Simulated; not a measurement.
# Magnetic state of VI3 from several starts

Wanted: the moments of VI3 and the energy of each order that was tried.

Program: an electronic-structure code. Level of theory: PBEsol with U = 3.2 eV on V d; plane-wave spin-polarised DFT, collinear, default PAW files, self-consistent single point. Results are calculated unless marked as measured.

Most raw output is cut from this account.

In doubt: warnings of the run leave room for a lower electronic state (steps 3, 4, 7), so energies may not be the lowest and differences between runs may mislead.

## 1. Starting point

Symmetry: P6_3/mmc, No. 194, hexagonal system. Conventional cell: a = 10.631 Å, b = 10.631 Å, c = 3.670 Å, α = 90.00°, β = 90.00°, γ = 120.00°. Nearest to V lie 6 I at 2.78 Å. Nearest to I lie 2 V at 2.78 Å. Farther neighbours and most contacts between anions are not listed.

This is not the lowest state: the start «ferro ++» had converged 44 meV an atom lower before its run was cut in a later stage, so the results are those of an excited state.

## 2. Order 1, typed as ferro ++

The first start has every moment pointing the same way.

The input, input.yaml:

```yaml
crystal:
  lattice:
    - [10.6312528213, 0.0, 0.0]
    - [-5.3156264106, 9.2069350173, 0.0]
    - [0.0, 0.0, 3.67039334]
  atoms:
    - { symbol: V, position: [0.33333333, 0.66666667, 0.75], spin: 2.0 }
    - { symbol: V, position: [0.66666667, 0.33333333, 0.25], spin: 2.0 }
    - { symbol: I, position: [0.21976198, 0.43952395, 0.25] }
    - { symbol: I, position: [0.56047605, 0.78023802, 0.25] }
    - { symbol: I, position: [0.21976198, 0.78023802, 0.25] }
    - { symbol: I, position: [0.78023802, 0.56047605, 0.75] }
    - { symbol: I, position: [0.43952395, 0.21976198, 0.75] }
    - { symbol: I, position: [0.78023802, 0.21976198, 0.75] }
magnetization:
  spin_polarized: true
kpoints:
  mp_grid: { grid: [4, 4, 6] }
hamiltonian:
  xc: pbesol
  hubbard:
    sites: [{ species: V, l: d, u_eff: 3.2 }]
    projectors: ortho-atomic
scf:
  occupations: { method: fermi_dirac, width: 0.02 }
checkpoint:
  write: ground.run
  compress: false
  write_wavefunctions: false
  write_every: 100000
```

Run with:

```
> dft run input.yaml --threads 4 --pin off --max-ram 8192MiB --backend cpu --events-out ev --progress --plain --runs-dir out
```

Elapsed: 8.3 min, on 4 threads of Intel Xeon Platinum 8488C (Sapphire Rapids), shared host; peak memory 4.6 GiB.

The run was cut off at its time limit.

## 3. Run 2 (antiferro q=(0,0,1/2) +−+−)

Wavevectors q are in fractions of the reciprocal vectors of the first cell as typed.

Now an order with opposed moments, at the same cutoff and smearing.

The cell is doubled to 16 atoms to hold this order.

The input, input.yaml:

```yaml
crystal:
  lattice:
    - [10.6312528213, 0.0, 0.0]
    - [-5.3156264106, 9.2069350173, 0.0]
    - [0.0, 0.0, 7.34078668]
  atoms:
    - { symbol: V, position: [0.33333333, 0.66666667, 0.375], spin: 2.0 }
    - { symbol: V, position: [0.33333333, 0.66666667, 0.875], spin: -2.0 }
    - { symbol: V, position: [0.66666667, 0.33333333, 0.125], spin: 2.0 }
    - { symbol: V, position: [0.66666667, 0.33333333, 0.625], spin: -2.0 }
    - { symbol: I, position: [0.21976198, 0.43952395, 0.125] }
    - { symbol: I, position: [0.21976198, 0.43952395, 0.625] }
    - { symbol: I, position: [0.56047605, 0.78023802, 0.125] }
    - { symbol: I, position: [0.56047605, 0.78023802, 0.625] }
    - { symbol: I, position: [0.21976198, 0.78023802, 0.125] }
    - { symbol: I, position: [0.21976198, 0.78023802, 0.625] }
    - { symbol: I, position: [0.78023802, 0.56047605, 0.375] }
    - { symbol: I, position: [0.78023802, 0.56047605, 0.875] }
    - { symbol: I, position: [0.43952395, 0.21976198, 0.375] }
    - { symbol: I, position: [0.43952395, 0.21976198, 0.875] }
    - { symbol: I, position: [0.78023802, 0.21976198, 0.375] }
    - { symbol: I, position: [0.78023802, 0.21976198, 0.875] }
magnetization:
  spin_polarized: true
kpoints:
  mp_grid: { grid: [4, 4, 3] }
hamiltonian:
  xc: pbesol
  hubbard:
    sites: [{ species: V, l: d, u_eff: 3.2 }]
    projectors: ortho-atomic
scf:
  occupations: { method: fermi_dirac, width: 0.02 }
checkpoint:
  write: ground.run
  compress: false
  write_wavefunctions: false
  write_every: 100000
output:
  write_density: true
  write_potential: true
  elf: true
  volumetric_format: npy
```

Run time: 76 s. Hardware: 4 threads; peak memory 4.3 GiB.

Site moment by atom:

```csv
atom,site moment (μB)
V1,2.33
V2,-2.33
V3,2.33
V4,-2.33
I5,0.00
I6,0.00
I7,0.00
I8,0.00
I9,0.00
I10,0.00
I11,0.00
I12,0.00
I13,0.00
I14,0.00
I15,0.00
I16,0.00
```

The run ends antiferromagnetic, with moments up to 2.33 μB.

## 4. Order 3, typed as antiferro q=(0,1/2,0) +−+−

The density is converged from the given moments; the state reached depends on that start.

The shells start from the occupation matrices of the lowest run so far, in the hope that the orders share one orbital state.

This order needs a doubled cell of 16 atoms.

This run holds the same structure in another cell (b 10.631 → 21.263 Å, c 7.341 → 3.670 Å).

The input, input.yaml:

```yaml
crystal:
  lattice:
    - [10.6312528213, 0.0, 0.0]
    - [-10.6312528212, 18.4138700346, 0.0]
    - [0.0, 0.0, 3.67039334]
  atoms:
    - { symbol: V, position: [0.33333333, 0.333333335, 0.75], spin: 2.0 }
    - { symbol: V, position: [0.33333333, 0.833333335, 0.75], spin: -2.0 }
    - { symbol: V, position: [0.66666667, 0.166666665, 0.25], spin: 2.0 }
    - { symbol: V, position: [0.66666667, 0.666666665, 0.25], spin: -2.0 }
    - { symbol: I, position: [0.21976198, 0.219761975, 0.25] }
    - { symbol: I, position: [0.21976198, 0.719761975, 0.25] }
    - { symbol: I, position: [0.56047605, 0.39011901, 0.25] }
    - { symbol: I, position: [0.56047605, 0.89011901, 0.25] }
    - { symbol: I, position: [0.21976198, 0.39011901, 0.25] }
    - { symbol: I, position: [0.21976198, 0.89011901, 0.25] }
    - { symbol: I, position: [0.78023802, 0.280238025, 0.75] }
    - { symbol: I, position: [0.78023802, 0.780238025, 0.75] }
    - { symbol: I, position: [0.43952395, 0.10988099, 0.75] }
    - { symbol: I, position: [0.43952395, 0.60988099, 0.75] }
    - { symbol: I, position: [0.78023802, 0.10988099, 0.75] }
    - { symbol: I, position: [0.78023802, 0.60988099, 0.75] }
magnetization:
  spin_polarized: true
kpoints:
  mp_grid: { grid: [4, 2, 6] }
hamiltonian:
  xc: pbesol
  hubbard:
    occupation_matrices:
      a0_more:
        matrix:
          - [0.9853, 0.0, 0.0, 0.0, 0.0]
          - [0.0, 0.342, 0.0, 0.0, -0.0021]
          - [0.0, 0.0, 0.342, -0.0021, 0.0]
          - [0.0, 0.0, -0.0021, 0.7532, 0.0]
          - [0.0, -0.0021, 0.0, 0.0, 0.7532]
      a0_less:
        matrix:
          - [0.0381, 0.0, 0.0, 0.0, 0.0]
          - [0.0, 0.1785, 0.0, 0.0, 0.0002]
          - [0.0, 0.0, 0.1785, 0.0002, 0.0]
          - [0.0, 0.0, 0.0002, 0.0613, 0.0]
          - [0.0, 0.0002, 0.0, 0.0, 0.0613]
      a1_more:
        matrix:
          - [0.9853, 0.0, 0.0, 0.0, 0.0]
          - [0.0, 0.342, 0.0, 0.0, -0.0021]
          - [0.0, 0.0, 0.342, -0.0021, 0.0]
          - [0.0, 0.0, -0.0021, 0.7532, 0.0]
          - [0.0, -0.0021, 0.0, 0.0, 0.7532]
      a1_less:
        matrix:
          - [0.0381, 0.0, 0.0, 0.0, 0.0]
          - [0.0, 0.1785, 0.0, 0.0, 0.0002]
          - [0.0, 0.0, 0.1785, 0.0002, 0.0]
          - [0.0, 0.0, 0.0002, 0.0613, 0.0]
          - [0.0, 0.0002, 0.0, 0.0, 0.0613]
    sites:
      - { site: 0, l: d, u_eff: 3.2, starting_ns: [{ spin: up, occupation_matrix: a0_more }, { spin: down, occupation_matrix: a0_less }] }
      - { site: 1, l: d, u_eff: 3.2, starting_ns: [{ spin: up, occupation_matrix: a0_less }, { spin: down, occupation_matrix: a0_more }] }
      - { site: 2, l: d, u_eff: 3.2, starting_ns: [{ spin: up, occupation_matrix: a1_more }, { spin: down, occupation_matrix: a1_less }] }
      - { site: 3, l: d, u_eff: 3.2, starting_ns: [{ spin: up, occupation_matrix: a1_less }, { spin: down, occupation_matrix: a1_more }] }
    projectors: ortho-atomic
scf:
  occupations: { method: fermi_dirac, width: 0.02 }
  lower_state_search: "off"
checkpoint:
  write: ground.run
  compress: false
  write_wavefunctions: false
  write_every: 100000
```

Wall time 1.9 min (4 threads); peak memory 5 GiB; 7.4 min of CPU time.

Site moment by atom:

```csv
atom,site moment (μB)
V1,2.36
V2,-2.36
V3,2.36
V4,-2.36
I5,-0.16
I6,0.16
I7,-0.15
I8,0.15
I9,-0.15
I10,0.15
I11,-0.16
I12,0.16
I13,-0.15
I14,0.15
I15,-0.15
I16,0.15
```

The program warns that the typed orbital occupations were not kept in this run.

The run ends antiferromagnetic, with moments up to 2.36 μB.

## 5. Order 4, typed as antiferro +−

A self-consistent run from these starting moments shows which magnetic state they lead to.

To compare like with like, the orbital state of the lowest run so far is carried over.

The input, input.yaml:

```yaml
crystal:
  lattice:
    - [10.6312528213, 0.0, 0.0]
    - [-5.3156264106, 9.2069350173, 0.0]
    - [0.0, 0.0, 3.67039334]
  atoms:
    - { symbol: V, position: [0.33333333, 0.66666667, 0.75], spin: 2.0 }
    - { symbol: V, position: [0.66666667, 0.33333333, 0.25], spin: -2.0 }
    - { symbol: I, position: [0.21976198, 0.43952395, 0.25] }
    - { symbol: I, position: [0.56047605, 0.78023802, 0.25] }
    - { symbol: I, position: [0.21976198, 0.78023802, 0.25] }
    - { symbol: I, position: [0.78023802, 0.56047605, 0.75] }
    - { symbol: I, position: [0.43952395, 0.21976198, 0.75] }
    - { symbol: I, position: [0.78023802, 0.21976198, 0.75] }
magnetization:
  spin_polarized: true
kpoints:
  mp_grid: { grid: [4, 4, 6] }
hamiltonian:
  xc: pbesol
  hubbard:
    occupation_matrices:
      a0_more:
        matrix:
          - [0.9902, 0.0, 0.0, -0.0014, 0.0]
          - [0.0, 0.3473, 0.0, 0.0, 0.0]
          - [0.0, 0.0, 0.348, 0.0, 0.0]
          - [-0.0014, 0.0, 0.0, 0.7878, 0.0]
          - [0.0, 0.0, 0.0, 0.0, 0.7186]
      a0_less:
        matrix:
          - [0.037, 0.0, 0.0, -0.0001, 0.0]
          - [0.0, 0.1734, 0.0, 0.0, 0.0]
          - [0.0, 0.0, 0.1727, 0.0, 0.0]
          - [-0.0001, 0.0, 0.0, 0.0602, 0.0]
          - [0.0, 0.0, 0.0, 0.0, 0.0616]
      a1_more:
        matrix:
          - [0.9902, 0.0, 0.0, -0.0014, 0.0]
          - [0.0, 0.3473, 0.0, 0.0, 0.0]
          - [0.0, 0.0, 0.348, 0.0, 0.0]
          - [-0.0014, 0.0, 0.0, 0.7878, 0.0]
          - [0.0, 0.0, 0.0, 0.0, 0.7186]
      a1_less:
        matrix:
          - [0.037, 0.0, 0.0, -0.0001, 0.0]
          - [0.0, 0.1734, 0.0, 0.0, 0.0]
          - [0.0, 0.0, 0.1727, 0.0, 0.0]
          - [-0.0001, 0.0, 0.0, 0.0602, 0.0]
          - [0.0, 0.0, 0.0, 0.0, 0.0616]
    sites:
      - { site: 0, l: d, u_eff: 3.2, starting_ns: [{ spin: up, occupation_matrix: a0_more }, { spin: down, occupation_matrix: a0_less }] }
      - { site: 1, l: d, u_eff: 3.2, starting_ns: [{ spin: up, occupation_matrix: a1_less }, { spin: down, occupation_matrix: a1_more }] }
    projectors: ortho-atomic
scf:
  occupations: { method: fermi_dirac, width: 0.02 }
  lower_state_search: "off"
checkpoint:
  write: ground.run
  compress: false
  write_wavefunctions: false
  write_every: 100000
```

Run time: 50 s. Hardware: 4 threads; peak memory 1.8 GiB.

The run ends antiferromagnetic, with moments up to 2.37 μB.

## 6. Run 5 (antiferro q=(0,1/2,0) +−−+)

To compare like with like, the orbital state of the lowest run so far is carried over.

The cell is doubled to 16 atoms to hold this order.

The input, input.yaml:

```yaml
crystal:
  lattice:
    - [10.6312528213, 0.0, 0.0]
    - [-10.6312528212, 18.4138700346, 0.0]
    - [0.0, 0.0, 3.67039334]
  atoms:
    - { symbol: V, position: [0.33333333, 0.333333335, 0.75], spin: 2.0 }
    - { symbol: V, position: [0.33333333, 0.833333335, 0.75], spin: -2.0 }
    - { symbol: V, position: [0.66666667, 0.166666665, 0.25], spin: -2.0 }
    - { symbol: V, position: [0.66666667, 0.666666665, 0.25], spin: 2.0 }
    - { symbol: I, position: [0.21976198, 0.219761975, 0.25] }
    - { symbol: I, position: [0.21976198, 0.719761975, 0.25] }
    - { symbol: I, position: [0.56047605, 0.39011901, 0.25] }
    - { symbol: I, position: [0.56047605, 0.89011901, 0.25] }
    - { symbol: I, position: [0.21976198, 0.39011901, 0.25] }
    - { symbol: I, position: [0.21976198, 0.89011901, 0.25] }
    - { symbol: I, position: [0.78023802, 0.280238025, 0.75] }
    - { symbol: I, position: [0.78023802, 0.780238025, 0.75] }
    - { symbol: I, position: [0.43952395, 0.10988099, 0.75] }
    - { symbol: I, position: [0.43952395, 0.60988099, 0.75] }
    - { symbol: I, position: [0.78023802, 0.10988099, 0.75] }
    - { symbol: I, position: [0.78023802, 0.60988099, 0.75] }
magnetization:
  spin_polarized: true
kpoints:
  mp_grid: { grid: [4, 2, 6] }
hamiltonian:
  xc: pbesol
  hubbard:
    occupation_matrices:
      a0_more:
        matrix:
          - [0.9904, 0.0, 0.0, 0.0, 0.0]
          - [0.0, 0.3466, 0.0, 0.0, 0.0]
          - [0.0, 0.0, 0.3466, 0.0, 0.0]
          - [0.0, 0.0, 0.0, 0.7575, 0.0]
          - [0.0, 0.0, 0.0, 0.0, 0.7575]
      a0_less:
        matrix:
          - [0.0368, 0.0, 0.0, 0.0, 0.0]
          - [0.0, 0.1719, 0.0, 0.0, 0.0]
          - [0.0, 0.0, 0.1719, 0.0, 0.0]
          - [0.0, 0.0, 0.0, 0.0598, 0.0]
          - [0.0, 0.0, 0.0, 0.0, 0.0598]
      a1_more:
        matrix:
          - [0.9904, 0.0, 0.0, 0.0, 0.0]
          - [0.0, 0.3466, 0.0, 0.0, 0.0]
          - [0.0, 0.0, 0.3466, 0.0, 0.0]
          - [0.0, 0.0, 0.0, 0.7575, 0.0]
          - [0.0, 0.0, 0.0, 0.0, 0.7575]
      a1_less:
        matrix:
          - [0.0368, 0.0, 0.0, 0.0, 0.0]
          - [0.0, 0.1719, 0.0, 0.0, 0.0]
          - [0.0, 0.0, 0.1719, 0.0, 0.0]
          - [0.0, 0.0, 0.0, 0.0598, 0.0]
          - [0.0, 0.0, 0.0, 0.0, 0.0598]
    sites:
      - { site: 0, l: d, u_eff: 3.2, starting_ns: [{ spin: up, occupation_matrix: a0_more }, { spin: down, occupation_matrix: a0_less }] }
      - { site: 1, l: d, u_eff: 3.2, starting_ns: [{ spin: up, occupation_matrix: a0_less }, { spin: down, occupation_matrix: a0_more }] }
      - { site: 2, l: d, u_eff: 3.2, starting_ns: [{ spin: up, occupation_matrix: a1_less }, { spin: down, occupation_matrix: a1_more }] }
      - { site: 3, l: d, u_eff: 3.2, starting_ns: [{ spin: up, occupation_matrix: a1_more }, { spin: down, occupation_matrix: a1_less }] }
    projectors: ortho-atomic
scf:
  occupations: { method: fermi_dirac, width: 0.02 }
  lower_state_search: "off"
checkpoint:
  write: ground.run
  compress: false
  write_wavefunctions: false
  write_every: 100000
```

Wall time 5 min (4 threads); peak memory 7.5 GiB.

Residual by cycle:

cycle, log10 residual and a bar from the least value:
```
        1        2.6 ##############################
        5        0.0 ####################
        8       -1.8 ############
       12       -3.3 ######
       16       -3.5 #####
       19       -3.9 ###
       23       -3.8 ####
       26       -4.1 ###
       30       -4.2 ##
       34       -3.6 #####
       37       -4.0 ###
       41       -4.8
```

The run was cut off at its time limit.

After 41 cycles the residual stands at 1.7e-5.

## 7. Start 6: antiferro q=(0,1/2,0) +−+−

An open shell under U can end in several orbital states, so this order is run again from the occupation matrices of the lowest run so far.

input.yaml: that of step 6 with these lines changed.

```diff
@@ -8,4 +8,4 @@
     - { symbol: V, position: [0.33333333, 0.833333335, 0.75], spin: -2.0 }
-    - { symbol: V, position: [0.66666667, 0.166666665, 0.25], spin: -2.0 }
-    - { symbol: V, position: [0.66666667, 0.666666665, 0.25], spin: 2.0 }
+    - { symbol: V, position: [0.66666667, 0.166666665, 0.25], spin: 2.0 }
+    - { symbol: V, position: [0.66666667, 0.666666665, 0.25], spin: -2.0 }
     - { symbol: I, position: [0.21976198, 0.219761975, 0.25] }
@@ -61,4 +61,4 @@
       - { site: 1, l: d, u_eff: 3.2, starting_ns: [{ spin: up, occupation_matrix: a0_less }, { spin: down, occupation_matrix: a0_more }] }
-      - { site: 2, l: d, u_eff: 3.2, starting_ns: [{ spin: up, occupation_matrix: a1_less }, { spin: down, occupation_matrix: a1_more }] }
-      - { site: 3, l: d, u_eff: 3.2, starting_ns: [{ spin: up, occupation_matrix: a1_more }, { spin: down, occupation_matrix: a1_less }] }
+      - { site: 2, l: d, u_eff: 3.2, starting_ns: [{ spin: up, occupation_matrix: a1_more }, { spin: down, occupation_matrix: a1_less }] }
+      - { site: 3, l: d, u_eff: 3.2, starting_ns: [{ spin: up, occupation_matrix: a1_less }, { spin: down, occupation_matrix: a1_more }] }
     projectors: ortho-atomic
```

The job ended after 98 s (4 threads; peak memory 4.8 GiB).

The program warns that the typed orbital occupations were not kept in this run.

The run ends antiferromagnetic, with moments up to 2.36 μB.

It ends on the same state as the earlier run of this order.

(Continued in part 2 of 2.)

[Logs and program files are shortened in this print: banners, set-up blocks, solver, clock and traceback lines can be left out without a mark of their own.]

[Logs are printed without paths, hosts, clocks, repeated set-up lines and the standing remarks that a program may print on its own settings, such as how far it seeks lower states.]

[Hosts, paths, dates, database ids (printed as entryN), source tags and the programs' standing remarks are cut or masked in the printed files.]

[Where a cell is said to come from a database of computed structures, the database is the Materials Project.]
